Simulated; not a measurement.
# The substitutional impurity La_Zr in ZrO2 (P2_1/c) at charge −1, part 2 of 2

Aim: the structure, spin and electronic states of La_Zr in ZrO2 (P2_1/c) with charge −1. The model is a cell of 96 host atoms with 1 Zr taken out and 1 La put in.

Plane-wave PAW DFT, r2SCAN; relaxation and single points of a defect supercell at fixed charge in a uniform background.

So far: Set-up; Geometry, r2SCAN.

## (3) Single point on the relaxed structure

Level of this step: plane-wave PAW DFT, r2SCAN; single point of a charged defect supercell on the structure relaxed with r2SCAN; PAW set soft_1.

The relaxed structure is kept and the sampling changed to a 2×2×2 shifted mesh. This run also reports how far each state near the gap is spread.

The sampling is now a 2×2×2 shifted mesh.

Input file qm1.point/input.yaml:

```yaml
crystal:
  checkpoint: "../qm1.relax.run"
  host: checkpoint
total_charge: -1
basis:
  ecutwfc: 500
  xc_grid: 2
hamiltonian:
  xc: r2scan
  pseudopotentials: { kind: paw, paw: { folder: soft_1 } }
kpoints:
  mp_grid: { grid: [2, 2, 2], shift: [0.5, 0.5, 0.5] }
scf:
  occupations: { method: fermi_dirac, width: 0.01 }
  max_iter: 80
output:
  forces: true
  eigenvalues: true
  charged_corrections:
    epsilon: [[5.41, 0.0, 0.17], [0.0, 5.46, 0.0], [0.17, 0.0, 5.06]]
    static_epsilon: [[24.57, 0.0, 1.56], [0.0, 22.75, 0.0], [1.56, 0.0, 17.9]]
    defect_position: [0.638072, 0.521056, 0.60488]
  eigenstates: { localisation: true }
  populations: true
  band_densities: [{ bands: [v1, v1] }, { bands: [c1, c1] }]
  write_density: true
  write_potential: true
  volumetric_format: npy
  elf: true
checkpoint:
  read: "../qm1.relax.run"
  write: "../qm1.point.run"
  compress: false
  write_wavefunctions: false
  write_every: 100000
```

The run is started by

```bash
dft run input.yaml --threads 8 --pin off --max-ram 15073MiB --backend cpu --events-out ev --progress --plain --runs-dir out
```

Numbers of over 12 decimals in the logs are rounded to 6 here.

What it wrote:

```text
[...]
crystal.checkpoint: the structure is that of <dir>, a `relax` run, at its step 8: its result, under r2scan at a charge of -1 e; 96 atoms read, 0 with a starting moment; crystal.structure_sha256 for this input is
La: projections on atomic orbitals take those of the free atom [Kr 4d10] 4f0 5s2 5p6 5d1 6s2, of charge +0.00 (hamiltonian.pseudopotentials.projection_atoms); the dataset's partial waves leave at most 1.9e-5 of an orbital's norm unspanned inside its sphere
[...]
Crystal: 96 atoms, lattice volume = 1132.759 Å³
Basis set: ecut = 500 eV, 28759 PW (Γ), exchange–correlation on 160×160×160 points (8 copies of the dense FFT grid, shifted against one another)
Bands: 480, of which v1, the nominal top of the filled ones, is band 384 counted from 1 (383 counted from 0)
Symmetry: 1 space group operations
[...]
k-points: 4 of 8 (time reversal used)
[...]
Stability of the state it starts from, as read at its close in the unpolarized treatment: not read negative (Ritz values of 1 − χ₀K, real part plus size of imaginary part, from 0.93 to 1.5, by its mixing steps under no symmetry)
[...]
SCF iter   4: F=-172879.917752 eV  HF=-172879.917752 eV  |F-HF|=7.74e-9  |Δ(HF+E_count)|=   2.04e-8  Δρ=1.65e-6  dr2=1.78e-8  dr2_τ=1.76e-9  ethr=1.30e-11  ⟨swp⟩=10.2  Hψ=13133  notcnv=0
SCF 1 converged in 4 iterations: F = -172879.917752 eV  dr2 = 1.78e-8
[...]
SCF converged after 4 iterations
Free energy (F): -172879.917752 eV
[...]
Internal energy: -172879.917752 eV  (E = F + TS)
E sigma→0 (E₀):  -172879.917752 eV
Fermi energy:    12.212021 eV
[...]
--- Forces (eV/Å), atoms counted from 1 ---
  atom   1  Zr     0.00600113     0.00230833    -0.00501716
  atom   2  Zr     0.00002011     0.00379101     0.00357284
  [... 21 atoms left out ...]
  atom  24  O     -0.00073630    -0.00377797     0.00275573
  [... 33 atoms left out ...]
  atom  58  O      0.00218294     0.00363460    -0.00255454
  [... 9 atoms left out ...]
  atom  68  O      0.00082621    -0.00191430     0.00771826
  [... 8 atoms left out ...]
  atom  77  O     -0.00088217     0.00401183    -0.00171492
  [... 8 atoms left out ...]
  atom  86  Zr    -0.00553574    -0.00255498    -0.00034118
  [... 1 atom left out ...]
  atom  88  La    -0.00371408    -0.00219634     0.00219692
  [... 1 atom left out ...]
  atom  90  O      0.00088367     0.00320927    -0.00030387
  atom  91  O      0.00325669    -0.00204082     0.00664974
  [... 1 atom left out ...]
  atom  93  O      0.00030157     0.00231486    -0.00332400
  [... 3 atoms left out ...]
  max |Σ_I F_I| component: 9.16e-4 eV/Å
[...]
F Makov-Payne    = n/a  (the rows are of the electrons' constant alone; dft place-levels tells what screens the charge)
[...]
--- Band table (eV) ---
[...]
[... further k-points left out ...]
--- Löwdin populations: 96 sites ---
  site symbol       q [e]
     0     Zr     10.4715
     1     Zr     10.4603
  [... 21 atoms left out ...]
    23      O      6.6121
  [... 33 atoms left out ...]
    57      O      6.6860
  [... 9 atoms left out ...]
    67      O      6.6665
  [... 8 atoms left out ...]
    76      O      6.6546
  [... 8 atoms left out ...]
    85     Zr     10.4476
  [... 1 atom left out ...]
    87     La     10.2780
  [... 1 atom left out ...]
    89      O      6.6167
    90      O      6.7035
  [... 1 atom left out ...]
    92      O      6.7052
  [... 3 atoms left out ...]
  spilling = 0.004122 (of n_electrons = 768.000000)
--- Band densities, each state counted as filled ---
  window                                       electrons  max residual (eV)  cut levels
  bands: [v1, v1]                               2.000000            6.9e-10           0
  bands: [c1, c1]                               2.000000             4.3e-5           0
```

The job ended after 3.1 min (8 threads of Arm Neoverse V1, shared host; peak memory 11 GiB; 24 min of CPU time).

The column dr2 measures how far the density is from self-consistency, as an energy; F and HF (Harris–Foulkes) agree once it is small.

Under r2SCAN at a 2×2×2 shifted mesh the largest force component on this structure is 0.01 eV/Å.

From eigenstates.tsv, first k-point; energies on the run's zero. The participation number counts the atoms that a state is spread over, of 96; bands count from 0.

```
spin  band  energy (eV)  occupation  participation  largest share on  share
both   378        9.759        2.00           56.1               O90   0.05
both   379        9.809        2.00           32.7               O90   0.09
both   380        9.868        2.00           26.5               O68   0.09
both   381        9.952        2.00           25.7               O77   0.10
both   382        9.989        2.00           31.5               O71   0.07
both   383       10.043        2.00           22.1               O24   0.14
both   384       14.391        0.00           58.4              Zr28   0.03
both   385       14.496        0.00           59.3               Zr1   0.03
both   386       14.630        0.00           58.4               Zr1   0.04
both   387       14.687        0.00           46.8              Zr52   0.06
both   388       14.712        0.00           49.8              Zr39   0.05
```

Under r2SCAN at the first k-point of a 2×2×2 shifted mesh, the highest filled state is spread over 22 of 96 atoms, and the lowest empty one, 4.35 eV above it, is spread over 58 of 96 atoms.

Valence electrons by atom (Löwdin), nearest atoms first, with the excess over far atoms of the same element, which can also hold differences between inequivalent host sites (the log counts sites from 0):

```
atom  distance from the centre (Å)  electrons  excess
La88                          0.11     10.278       -
 O90                          2.25      6.617  -0.115
 O91                          2.32      6.703  -0.028
 O24                          2.33      6.612  -0.119
 O77                          2.37      6.655  -0.077
 O68                          2.39      6.667  -0.065
 O93                          2.40      6.705  -0.026
 O58                          2.44      6.686  -0.046
```

Smooth density of the highest filled band in the ab plane at fractional z = 0.605, through the centre, with atoms of Zr and O and La within 0.45 Å of it.

Ten steps, logarithmic in the rise over the least value, from '0' (0.00 Å⁻³) to '9' (0.23 Å⁻³), each cell a mean:
```
10000000001356300000000000133
10000000001256421000000000244
10000000000014531000000000012
00000000000002210000000000001
00000000000000000000000000000
00000000000000111000000000000
11100000000000232100000000000
12100000000000121000000000000
01000000000000000000001000000
00000000000000001012100000000
00000000000000014423320000000
00000000001101214543431000121
10000000013536641342321001355
32000000025779962232000002466
42000000014658862000000001124
21000001102313431000000000002
00000001100000100000000000000
00000000000000011000000000000
11000000000001243200000000000
11100000000001243100000000000
00000000000000010000000000000
00000000100000000000000000000
00000000000000000000000000000
00000000000122100000000000000
```
Columns run along a (10.3 Å), rows up along b (10.5 Å). Atoms in or near the plane, at fractional coordinates: Zr at (0.36, 0.27), Zr at (0.14, 0.02), O at (0.43, 0.42), Zr at (0.36, 0.77), Zr at (0.14, 0.52), O at (0.46, 0.93), Zr at (0.87, 0.27), Zr at (0.64, 0.02), O at (0.96, 0.42), Zr at (0.86, 0.77), La at (0.63, 0.51), O at (0.96, 0.92).

Smooth density of the lowest empty band in the ab plane at fractional z = 0.605, through the centre, with atoms of Zr and O and La within 0.45 Å of it.

Ten steps, logarithmic in the rise over the least value, from '0' (0.00 × 1e-2 Å⁻³) to '9' (1.31 × 1e-2 Å⁻³), each cell a mean:
```
44699787643224334797776543113
33698545554335324786334554334
32566413566423213564214676434
10233202577433101333113687333
30012223557775300123345578876
31013346766875300124568868886
31134445666532100234567767544
21245543356530011244554467521
01367752134320000245432145410
24479851011100010255420012100
57878754210001233354211100002
57877887420022334555543210013
33588776420244223444443322123
33688534432254212332123443245
22455313455212212333113565323
10133212577423211233213687443
30012334577775321123445677876
41013457867876420124568868886
31134567766643320134567767644
21246654446530010355554357521
11368753134420001477641244420
34589851112110134589620122101
68989765421001468888654321003
68988998542002468878986431013
```
Columns run along a (10.3 Å), rows up along b (10.5 Å). Atoms in or near the plane, at fractional coordinates: Zr at (0.36, 0.27), Zr at (0.14, 0.02), O at (0.43, 0.42), Zr at (0.36, 0.77), Zr at (0.14, 0.52), O at (0.46, 0.93), Zr at (0.87, 0.27), Zr at (0.64, 0.02), O at (0.96, 0.42), Zr at (0.86, 0.77), La at (0.63, 0.51), O at (0.96, 0.92).

ELF in the ab plane at fractional z = 0.605, through the centre, with atoms of Zr and O and La within 0.45 Å of it. It is the smooth field of the valence electrons, not physical close to the nuclei.

Ten even steps from '0' (0.02) to '9' (0.83), each cell a mean:
```
84698940003799964899720004899
97234200003897894243100005998
98200011001589994000011003798
75100011145446641000111244368
10000001599851100000002799721
23200001798961355300004989941
88730000368733898620001588624
99850012222115998510011222127
98620013442014764222113421037
43367522332000114899621331013
02787961110000049857961000000
33863881001465259503992001356
84688850005899738867971004899
97234200017988944898620016987
98200011004899951232001003799
74100010134457630000011244357
10000001698841100000001698731
23200001798961244200002898950
78630000478842798620001589733
99851012223215999730022222127
88621013441015887410024531027
43357522442001332577313541013
02787961110001005878831210000
23863871000367626836940000255
```
Columns run along a (10.3 Å), rows up along b (10.5 Å). Atoms in or near the plane, at fractional coordinates: Zr at (0.36, 0.27), Zr at (0.14, 0.02), O at (0.43, 0.42), Zr at (0.36, 0.77), Zr at (0.14, 0.52), O at (0.46, 0.93), Zr at (0.87, 0.27), Zr at (0.64, 0.02), O at (0.96, 0.42), Zr at (0.86, 0.77), La at (0.63, 0.51), O at (0.96, 0.92).

From the caveats of place-levels on the r2SCAN run of this state at a 2×2×2 shifted mesh, each cut to its opening words:

- charge −1: it parts from the run at its places by a charge that spreads by about 4.4 Å along one vector (1.8 Å or more is wide), by its potential at epsilon [[5.41, 0, [...]
- charge −1: its displacements don't fall off away from the defect: farther atoms stand 0.023 Å off the host's places

## (4) Summary of results

```json
{
  "charge": "−1",
  "total moment": "none, the run has no spin polarisation",
  "energy gained in the first finished relaxation of this state as set up": "5.74 eV, from the randomly displaced start",
  "largest displacement from the ideal sites": "0.31 Å",
  "neighbours of La88": "O 2.25, O 2.28, O 2.32, O 2.41, O 2.43, O 2.43, O 2.45 Å",
  "move of La88 off its site": "0.11 Å",
  "highest filled state at the first k-point": "spread over 22 of 96 atoms",
  "lowest empty state at the first k-point": "4.35 eV above it, spread over 58 of 96 atoms"
}
```

In words: At charge −1 the cell relaxes by 5.74 eV from its start (a figure that depends in part on that start) in its first finished relaxation; after the last one (r2SCAN) atoms stand up to 0.31 Å from the ideal sites; at the first k-point the highest filled state is spread over 22 of 96 atoms and the lowest empty one lies 4.35 eV above it. place-levels (r2SCAN) holds charge −1 at 0 μB, and puts (0/−1) at 0.20 eV above the valence top, with a gap of 4.16 eV. The energy fell by 5.743 eV from the randomly displaced start; against the sites as typed, O24 ends farthest off, by 0.31 Å, once the mean shift is taken out. Against a neutral run at the same places, place-levels reads the difference in charge as wide (4.43 Å where it is widest against the cell, wide from 1.76 Å); the carrier so read can be that of either run. What this leaves open: r2SCAN makes the gap too small and tends to spread out bound carriers; spin–orbit coupling, which can matter with heavy atoms, is left out.

[Logs are printed without paths, hosts, clocks, repeated set-up lines and the standing remarks that a program may print on its own settings, such as how far it seeks lower states.]

[Hosts, paths, dates, database ids (printed as entryN), source tags and the programs' standing remarks are cut or masked in the printed files.]

[A defect's name tells the site on which it was built; relaxed atoms can leave that site.]

[For some hosts the program warned that the k-mesh of the response run may be too coarse for force constants and the static dielectric constant; such warnings are not shown here.]
